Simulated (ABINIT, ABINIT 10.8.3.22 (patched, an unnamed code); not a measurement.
# How the form of the self-energy moves the gap of H (Cmce)

Wanted: the gap of H (Cmce) under several approximations, with cost.

Main program and level: ABINIT 10.8.3.22 (patched build); PBEsol and many-body steps on it, plane waves.

### 1. Starting point

The structure is orthorhombic, space group Cmce (No. 64). The conventional cell has a = 5.247 Å, b = 5.134 Å, c = 4.142 Å, α = 90.00°, β = 90.00°, γ = 90.00°. Nearest to H lie 1 H at 0.74 Å.

Coordinates:

```cif
data_structure
_symmetry_space_group_name_H-M 'P 1'
_symmetry_Int_Tables_number 1
_cell_length_a 3.6704
_cell_length_b 3.6704
_cell_length_c 4.1418
_cell_angle_alpha 90.000
_cell_angle_beta 90.000
_cell_angle_gamma 88.751
_cell_volume 55.78
loop_
_atom_site_label
_atom_site_type_symbol
_atom_site_fract_x
_atom_site_fract_y
_atom_site_fract_z
_atom_site_occupancy
H1 H 0.95330 0.04670 0.06851 1
H2 H 0.45330 0.54670 0.43149 1
H3 H 0.54670 0.45330 0.56851 1
H4 H 0.04670 0.95330 0.93149 1
```

The cell and positions are those that the Materials Project relaxed with its own functionals (PBE, PBE+U or r2SCAN), kept fixed.

### 2. Empty states on the mesh, 4×4×2 mesh, 100 bands

This step: ABINIT 10.8.3.22 (patched build); DFT, PBEsol, plane waves, norm-conserving pseudopotentials.

The sums over transitions need many empty states on a uniform mesh; this step solves for them.

Contents of run.abi:

```
acell 3*1.0 Angstrom
rprim 
  2.623481379900 -2.566904816800 0.000000000000
  2.623481379900 2.566904816800 0.000000000000
  0.000000000000 0.000000000000 4.141818000000
ntypat 1
znucl 1
natom 4
typat 1 1 1 1
xred 
  0.953295630000 0.046704370000 0.068508890000
  0.453295630000 0.546704370000 0.431491110000
  0.546704370000 0.453295630000 0.568508890000
  0.046704370000 0.953295630000 0.931491110000
pp_dirpath "pseudos"
pseudos "H.upf"
ecut 32
ngkpt 4 4 2
nshiftk 1
shiftk 0 0 0
kptopt 1
chksymbreak 0
iscf -2
irdden 1
istwfk *1
nband 100
nbdbuf 8
tolwfr 1e-09
nstep 60
prtvol 0
indata_prefix "in"
outdata_prefix "out"
tmpdata_prefix "tmp"
```

Started as:

```
abinit run.abi > log
```

Numbers of over 12 decimals in the logs are rounded to 6 here.

What it wrote:

```text
.Version 10.8.3.22 of ABINIT. v10.8.2 released Aug 2026.

 Symmetries : space group Cm c a (# 64); Bravais oC (1-face-center ortho.)
[... echo of the input left out ...]
== DATASET  1 ==================================================================
-   mpi_nproc: 1, omp_nthreads: -1 (-1 if OMP is not activated)

--- !DatasetInfo
iteration_state: {dtset: 1, }
dimensions: {natom: 4, nkpt: 14, mband: 100, nsppol: 1, nspinor: 1, nspden: 1, mpw: 3296, }
cutoff_energies: {ecut:  32.0, pawecutdg:  -1.0, }
[...]
2.30167    2.64961    2.67612    2.69557    2.72770    2.73142    2.75282    2.75976
   2.76439    2.76479    2.76503    2.93181    2.94303    2.97151    2.97408    3.01650
   3.03267    3.03570    3.04147    3.08274
 prteigrs : prtvol=0 or 1, do not print more k-points.

== END DATASET(S) ==============================================================
================================================================================

 -outvars: echo values of variables after computation  --------
            nband         100
             nkpt          14
          spgroup          64
 [... the other variables as echoed above ...]

 Calculation completed.
```

The job ended after 75 s (1 MPI rank of Intel Xeon Platinum 8375C at 2.90GHz (Ice Lake), shared host; peak memory 0.13 GiB).

This step gave:

* gap: 9.148 eV
* k of the valence top: 0, 0, 0
* k of the conduction bottom: 0.5, 0, 0.5
* least direct gap: 9.771 eV
* k points computed: 14
* lowest point of the top converged band, above the valence top: 80.5990 eV

On this mesh the gap is 9.148 eV.

The density comes from a self-consistent run that is not shown.

### 3. Screening, 4×4×2 mesh, 38 bands, screening to 114.3 eV

The RPA dielectric matrix is built and inverted for each q.

This step: RPA screening on PBEsol, plane waves, norm-conserving pseudopotentials.

Edit run.abi of step 2 so:

```diff
@@ -22,10 +22,11 @@
 chksymbreak 0
-iscf -2
-irdden 1
 istwfk *1
-nband 100
-nbdbuf 8
-tolwfr 1e-09
-nstep 60
-prtvol 0
+occopt 1
+irdwfk 1
+optdriver 3
+nband 38
+ecuteps 4.2
+inclvkb 2
+awtr 1
+symchi 1
 indata_prefix "in"
```

Started as:

```
abinit run.abi > log
```

What it wrote:

```text
.Version 10.8.3.22 of ABINIT. v10.8.2 released Aug 2026.

 Symmetries : space group Cm c a (# 64); Bravais oC (1-face-center ortho.)
[... echo of the input left out ...]
== DATASET  1 ==================================================================
-   mpi_nproc: 1, omp_nthreads: -1 (-1 if OMP is not activated)

--- !DatasetInfo
iteration_state: {dtset: 1, }
dimensions: {natom: 4, nkpt: 14, mband: 38, nsppol: 1, nspinor: 1, nspden: 1, mpw: 3296, }
cutoff_energies: {ecut:  32.0, pawecutdg:  -1.0, }
electrons: {nelect:   4.00000000E+00, charge:   0.00000000E+00, occopt:   1.00000000E+00, tsmear:   1.00000000E-02, }

 SCREENING: Calculation of the susceptibility and dielectric matrices

 Based on a program developped by R.W. Godby, V. Olevano, G. Onida, and L. Reining.
 Incorporated in ABINIT by V. Olevano, G.-M. Rignanese, and M. Torrent.
.Using double precision arithmetic ; gwpc =  8

[... cell and pseudopotentials left out ...]
--------------------------------------------------------------------------------

 ==== K-mesh for the wavefunctions ====
 Number of points in the irreducible wedge :    14
[... list of points left out ...]
 Together with  8 symmetry operations and time-reversal symmetry
 yields    32 points in the full Brillouin Zone.

 ==== Q-mesh for the screening function ====
 Number of points in the irreducible wedge :    14
[... list of points left out ...]
 Together with  8 symmetry operations and time-reversal symmetry
 yields    32 points in the full Brillouin Zone.

 setmesh: FFT mesh size selected  =    30x   30x   30
          total number of points  =        27000

 vcoul_init : cutoff-mode = AUXILIARY_FUNCTION
 q-points for optical limit:   1
     1)      0.000010    0.000020    0.000030

- screening: taking advantage of time-reversal symmetry
- Maximum band index for partially occupied states nbvw = 2
- Remaining bands to be divided among processors   nbcw = 36
- Number of bands treated by each node ~36

 Number of electrons calculated from density =    4.0000; Expected =    4.0000
 average of density, n =  0.010626
 r_s =    2.8218
 omega_plasma =    9.9434 [eV]

 calculating chi0 at frequencies [eV] :
  1    0.000000E+00    0.000000E+00
  2    0.000000E+00    9.943354E+00

--------------------------------------------------------------------------------
  q-point number  1        q = ( 0.000000, 0.000000, 0.000000) [r.l.u.]
--------------------------------------------------------------------------------
[... chi0 elements left out ...]
 For q-point:  0.000010 0.000020 0.000030
  dielectric constant =   1.3815
  dielectric constant without local fields =   1.5012

  Average fulfillment of the sum rule on Im[epsilon] for q-point    1 :     74.68  [%]
[... wings left out ...]
  q-point number  2        q = ( 0.250000, 0.000000, 0.000000) [r.l.u.]
--------------------------------------------------------------------------------
[... chi0 elements left out ...]
  Average fulfillment of the sum rule on Im[epsilon] for q-point    2 :     88.05  [%]

 [... 12 further q-points ...]
```

Run time: 10 s. Hardware: 1 MPI rank; peak memory 0.3 GiB.

This step gave:

```yaml
eps_infinity_with_local_fields_on_this_mesh_along_the_program_s_q_direction: 1.381
the_same_without_local_fields: 1.501
plasma_frequency: 9.943 eV
plane_waves_in_the_screening_matrix: 155
```

Local fields lower ε∞ by 8 %. On a Γ-centred mesh this coarse the value itself is usually too large, while a short band sum pulls it down.

### 4. G0W0, Godby-Needs plasmon pole

The self-energy is evaluated for the states that the input lists, and the levels follow from it, in one-shot runs by the linearised quasiparticle equation.

This step: G0W0 on PBEsol, plane waves, norm-conserving pseudopotentials.

Edit run.abi of step 3 so:

```diff
@@ -25,8 +25,17 @@
 irdwfk 1
-optdriver 3
+optdriver 4
 nband 38
+gwcalctyp 0
+ecutsigx 32
+symsigma 1
+nkptgw 2
+kptgw 
+  0.0000000000 0.0000000000 0.0000000000
+  0.5000000000 0.0000000000 0.5000000000
+bdgw 
+  1 4
+  1 4
 ecuteps 4.2
-inclvkb 2
-awtr 1
-symchi 1
+irdscr 1
+ppmodel 1
 indata_prefix "in"
```

Started as:

```
abinit run.abi > log
```

What it wrote:

```text
.Version 10.8.3.22 of ABINIT. v10.8.2 released Aug 2026.

 Symmetries : space group Cm c a (# 64); Bravais oC (1-face-center ortho.)
[... echo of the input left out ...]
== DATASET  1 ==================================================================
-   mpi_nproc: 1, omp_nthreads: -1 (-1 if OMP is not activated)

--- !DatasetInfo
iteration_state: {dtset: 1, }
dimensions: {natom: 4, nkpt: 14, mband: 38, nsppol: 1, nspinor: 1, nspden: 1, mpw: 3296, }
cutoff_energies: {ecut:  32.0, pawecutdg:  -1.0, }
electrons: {nelect:   4.00000000E+00, charge:   0.00000000E+00, occopt:   1.00000000E+00, tsmear:   1.00000000E-02, }

 SIGMA: Calculation of the GW corrections

 Based on a program developped by R.W. Godby, V. Olevano, G. Onida, and L. Reining.
 Incorporated in ABINIT by V. Olevano, G.-M. Rignanese, and M. Torrent.
.Using double precision arithmetic ; gwpc =  8

[... cell and pseudopotentials left out ...]
--------------------------------------------------------------------------------

 ==== K-mesh for the wavefunctions ====
 Number of points in the irreducible wedge :    14
[... list of points left out ...]
 Together with  8 symmetry operations and time-reversal symmetry
 yields    32 points in the full Brillouin Zone.

 ==== Q-mesh for screening function ====
 Number of points in the irreducible wedge :    14
[... list of points left out ...]
 Together with  8 symmetry operations and time-reversal symmetry
 yields    32 points in the full Brillouin Zone.

 vcoul_init : cutoff-mode = AUXILIARY_FUNCTION
 q-points for optical limit:   1
     1)      0.000010    0.000020    0.000030
 setmesh: FFT mesh size selected  =    36x   36x   40
          total number of points  =        51840

 Number of electrons calculated from density =    4.0000; Expected =    4.0000
 average of density, n =  0.010626
 r_s =    2.8218
 omega_plasma =    9.9434 [eV]

 === KS Band Gaps ===
  >>>> For spin  1
   Minimum direct gap =   9.7715 [eV], located at k-point      :   0.5000  0.0000  0.5000
   Fundamental gap    =   9.1479 [eV], Top of valence bands at :   0.0000  0.0000  0.0000
                                       Bottom of conduction at :   0.5000  0.0000  0.5000
 SIGMA fundamental parameters:
 PLASMON POLE MODEL  1
 number of plane-waves for SigmaX                 3251
 number of plane-waves for SigmaC and W            155
 number of plane-waves for wavefunctions          3251
 number of bands                                    38
 number of independent spin polarizations            1
 number of spinorial components                      1
 number of k-points in IBZ                          14
 number of q-points in IBZ                          14
 number of symmetry operations                       8
 number of k-points in BZ                           32
 number of q-points in BZ                           32
 number of frequencies for dSigma/dE                 9
 frequency step for dSigma/dE [eV]                0.25
 number of omega for Sigma on real axis              0
 max omega for Sigma on real axis  [eV]           0.00
 zcut for avoiding poles [eV]                     0.10

 EPSILON^-1 parameters (SCR file):
 dimension of the eps^-1 matrix on file            155
 dimension of the eps^-1 matrix used               155
 number of plane-waves for wavefunctions          3251
 number of bands                                    38
 number of q-points in IBZ                          14
 number of frequencies                               2
 number of real frequencies                          1
 number of imag frequencies                          1

 matrix elements of self-energy operator (all in [eV])

 Perturbative Calculation

--- !SelfEnergy_ee
iteration_state: {dtset: 1, }
kpoint     : [   0.000,    0.000,    0.000, ]
spin       : 1
KS_gap     :   11.299
QP_gap     :   17.658
Delta_QP_KS:    6.359
data: !SigmaeeData |
     Band     E0 <VxcDFT>   SigX SigC(E0)      Z dSigC/dE  Sig(E)    E-E0       E
        1 -10.164 -10.554 -16.615   1.232   0.858  -0.166 -14.696  -4.142 -14.306
        2  -8.345 -12.528 -18.089   1.156   0.861  -0.161 -16.321  -3.793 -12.139
        3   2.953  -6.473  -2.230  -1.430   0.912  -0.096  -3.907   2.566   5.519
        4   4.260  -6.867  -3.237  -1.473   0.905  -0.105  -4.915   1.951   6.211

--- !SelfEnergy_ee
iteration_state: {dtset: 1, }
kpoint     : [   0.500,    0.000,    0.500, ]
spin       : 1
KS_gap     :    9.771
QP_gap     :   15.660
Delta_QP_KS:    5.888
data: !SigmaeeData |
     Band     E0 <VxcDFT>   SigX SigC(E0)      Z dSigC/dE  Sig(E)    E-E0       E
        1  -8.969 -11.881 -17.638   1.189   0.860  -0.163 -15.808  -3.927 -12.896
        2  -8.969 -11.881 -17.638   1.189   0.860  -0.163 -15.808  -3.927 -12.896
        3   0.802  -5.191  -1.695  -1.366   0.921  -0.086  -3.230   1.961   2.763
        4   0.802  -5.191  -1.695  -1.366   0.921  -0.086  -3.230   1.961   2.763

== END DATASET(S) ==============================================================
================================================================================

 -outvars: echo values of variables after computation  --------
           etotal      0.0000000000E+00
            nband          38
             nkpt          14
          spgroup          64
 [... the other variables as echoed above ...]

 Calculation completed.
```

It took 7.8 s on 1 MPI rank; peak memory 0.32 GiB.

Numbers from this step:

```yaml
g0w0_gap_on_the_points_computed: 14.90 eV
starting_gap_on_the_mesh: 9.148 eV
k_of_the_valence_top: 0, 0, 0
k_of_the_conduction_bottom: 0.5, 0, 0.5
z_at_the_valence_top: 0.861
z_at_the_conduction_bottom: 0.921
least_direct_g0w0_gap_on_the_computed_points: 15.66 eV
```

The gap on the mesh goes from 9.15 eV to 14.90 eV, a correction of +5.75 eV.

### 5. G0W0, Hybertsen-Louie plasmon pole

Edit run.abi of step 4 so:

```diff
@@ -39,3 +39,3 @@
 irdscr 1
-ppmodel 1
+ppmodel 2
 indata_prefix "in"
```

Started as:

```
abinit run.abi > log
```

What it wrote:

```text
.Version 10.8.3.22 of ABINIT. v10.8.2 released Aug 2026.

 Symmetries : space group Cm c a (# 64); Bravais oC (1-face-center ortho.)
[... echo of the input left out ...]
== DATASET  1 ==================================================================
-   mpi_nproc: 1, omp_nthreads: -1 (-1 if OMP is not activated)

--- !DatasetInfo
iteration_state: {dtset: 1, }
dimensions: {natom: 4, nkpt: 14, mband: 38, nsppol: 1, nspinor: 1, nspden: 1, mpw: 3296, }
cutoff_energies: {ecut:  32.0, pawecutdg:  -1.0, }
electrons: {nelect:   4.00000000E+00, charge:   0.00000000E+00, occopt:   1.00000000E+00, tsmear:   1.00000000E-02, }

 SIGMA: Calculation of the GW corrections

 Based on a program developped by R.W. Godby, V. Olevano, G. Onida, and L. Reining.
 Incorporated in ABINIT by V. Olevano, G.-M. Rignanese, and M. Torrent.
.Using double precision arithmetic ; gwpc =  8

[... cell and pseudopotentials left out ...]
--------------------------------------------------------------------------------

 ==== K-mesh for the wavefunctions ====
 Number of points in the irreducible wedge :    14
[... list of points left out ...]
 Together with  8 symmetry operations and time-reversal symmetry
 yields    32 points in the full Brillouin Zone.

 ==== Q-mesh for screening function ====
 Number of points in the irreducible wedge :    14
[... list of points left out ...]
 Together with  8 symmetry operations and time-reversal symmetry
 yields    32 points in the full Brillouin Zone.

 vcoul_init : cutoff-mode = AUXILIARY_FUNCTION
 q-points for optical limit:   1
     1)      0.000010    0.000020    0.000030
 setmesh: FFT mesh size selected  =    36x   36x   40
          total number of points  =        51840

 Number of electrons calculated from density =    4.0000; Expected =    4.0000
[...]
number of omega for Sigma on real axis              0
 max omega for Sigma on real axis  [eV]           0.00
 zcut for avoiding poles [eV]                     0.10

 EPSILON^-1 parameters (SCR file):
 dimension of the eps^-1 matrix on file            155
 dimension of the eps^-1 matrix used               155
 number of plane-waves for wavefunctions          3251
 number of bands                                    38
 number of q-points in IBZ                          14
 number of frequencies                               2
 number of real frequencies                          1
 number of imag frequencies                          1

 matrix elements of self-energy operator (all in [eV])

 Perturbative Calculation

--- !SelfEnergy_ee
iteration_state: {dtset: 1, }
kpoint     : [   0.000,    0.000,    0.000, ]
spin       : 1
KS_gap     :   11.299
QP_gap     :   17.909
Delta_QP_KS:    6.611
data: !SigmaeeData |
     Band     E0 <VxcDFT>   SigX SigC(E0)      Z dSigC/dE  Sig(E)    E-E0       E
        1 -10.164 -10.554 -16.615   1.010   0.884  -0.131 -15.018  -4.464 -14.628
        2  -8.345 -12.528 -18.089   0.955   0.888  -0.126 -16.617  -4.089 -12.434
        3   2.953  -6.473  -2.230  -1.518   0.925  -0.081  -3.951   2.522   5.475
[...]
--- !SelfEnergy_ee
iteration_state: {dtset: 1, }
kpoint     : [   0.500,    0.000,    0.500, ]
spin       : 1
KS_gap     :    9.771
QP_gap     :   15.916
Delta_QP_KS:    6.145
data: !SigmaeeData |
     Band     E0 <VxcDFT>   SigX SigC(E0)      Z dSigC/dE  Sig(E)    E-E0       E
[...]
3   0.802  -5.191  -1.695  -1.446   0.932  -0.073  -3.281   1.910   2.712
        4   0.802  -5.191  -1.695  -1.446   0.932  -0.073  -3.281   1.910   2.712

== END DATASET(S) ==============================================================
================================================================================

 -outvars: echo values of variables after computation  --------
           etotal      0.0000000000E+00
            nband          38
             nkpt          14
          spgroup          64
 [... the other variables as echoed above ...]

 Calculation completed.
```

It took 7.5 s on 1 MPI rank; peak memory 0.32 GiB.

Numbers from this step:

```yaml
g0w0_gap_on_the_points_computed: 15.15 eV
starting_gap_on_the_mesh: 9.148 eV
k_of_the_valence_top: 0, 0, 0
k_of_the_conduction_bottom: 0.5, 0, 0.5
z_at_the_valence_top: 0.888
z_at_the_conduction_bottom: 0.932
least_direct_g0w0_gap_on_the_computed_points: 15.92 eV
```

Against G0W0 in ABINIT (4×4×2 mesh, 38 bands, screening to 114.3 eV, Godby-Needs plasmon pole), the gap moves by +0.244 eV.

### 6. G0W0, von der Linden-Horsch plasmon pole

Edit run.abi of step 5 so:

```diff
@@ -39,3 +39,3 @@
 irdscr 1
-ppmodel 2
+ppmodel 3
 indata_prefix "in"
```

Started as:

```
abinit run.abi > log
```

What it wrote:

```text
.Version 10.8.3.22 of ABINIT. v10.8.2 released Aug 2026.

 Symmetries : space group Cm c a (# 64); Bravais oC (1-face-center ortho.)
[... echo of the input left out ...]
== DATASET  1 ==================================================================
-   mpi_nproc: 1, omp_nthreads: -1 (-1 if OMP is not activated)

--- !DatasetInfo
iteration_state: {dtset: 1, }
dimensions: {natom: 4, nkpt: 14, mband: 38, nsppol: 1, nspinor: 1, nspden: 1, mpw: 3296, }
cutoff_energies: {ecut:  32.0, pawecutdg:  -1.0, }
[...]
Band     E0 <VxcDFT>   SigX SigC(E0)      Z dSigC/dE  Sig(E)    E-E0       E
[...]
3   0.802  -5.191  -1.695  -1.502   0.951  -0.052  -3.295   1.895   2.698
        4   0.802  -5.191  -1.695  -1.502   0.951  -0.052  -3.295   1.895   2.698

== END DATASET(S) ==============================================================
================================================================================

 -outvars: echo values of variables after computation  --------
           etotal      0.0000000000E+00
            nband          38
             nkpt          14
          spgroup          64
 [... the other variables as echoed above ...]

 Calculation completed.
```

Elapsed: 4.5 s, on 1 MPI rank; peak memory 0.32 GiB.

This step gave:

```yaml
g0w0_gap_on_the_points_computed: 15.26 eV
starting_gap_on_the_mesh: 9.148 eV
k_of_the_valence_top: 0, 0, 0
k_of_the_conduction_bottom: 0.5, 0, 0.5
least_direct_g0w0_gap_on_the_computed_points: 16.06 eV
```

Against G0W0 in ABINIT (4×4×2 mesh, 38 bands, screening to 114.3 eV, Godby-Needs plasmon pole), the gap moves by +0.357 eV.

(Part 1 of 2 ends here.)

[Paths, hosts, dates, memory and timing lines, banners, echoed tables and standing remarks are left out of the program output.]

[Logs are printed without paths, hosts, clocks, repeated set-up lines and the standing remarks that a program may print on its own settings, such as how far it seeks lower states.]

[Runs of the session that timed out or met a known fault of the program may be left out.]

[Hosts, paths, dates, database ids (printed as entryN), source tags and the programs' standing remarks are cut or masked in the printed files.]

[G0W0 gaps are taken among the corrected bands and points alone; a level outside them can change the order at an edge.]

[Where the unnamed code stands beside ABINIT at settings called matched, ABINIT's density can come from a denser mesh and the files from another edition; pairs whose starting gaps differed by over 0.03 eV were left out, so agreement reads better than it is.]
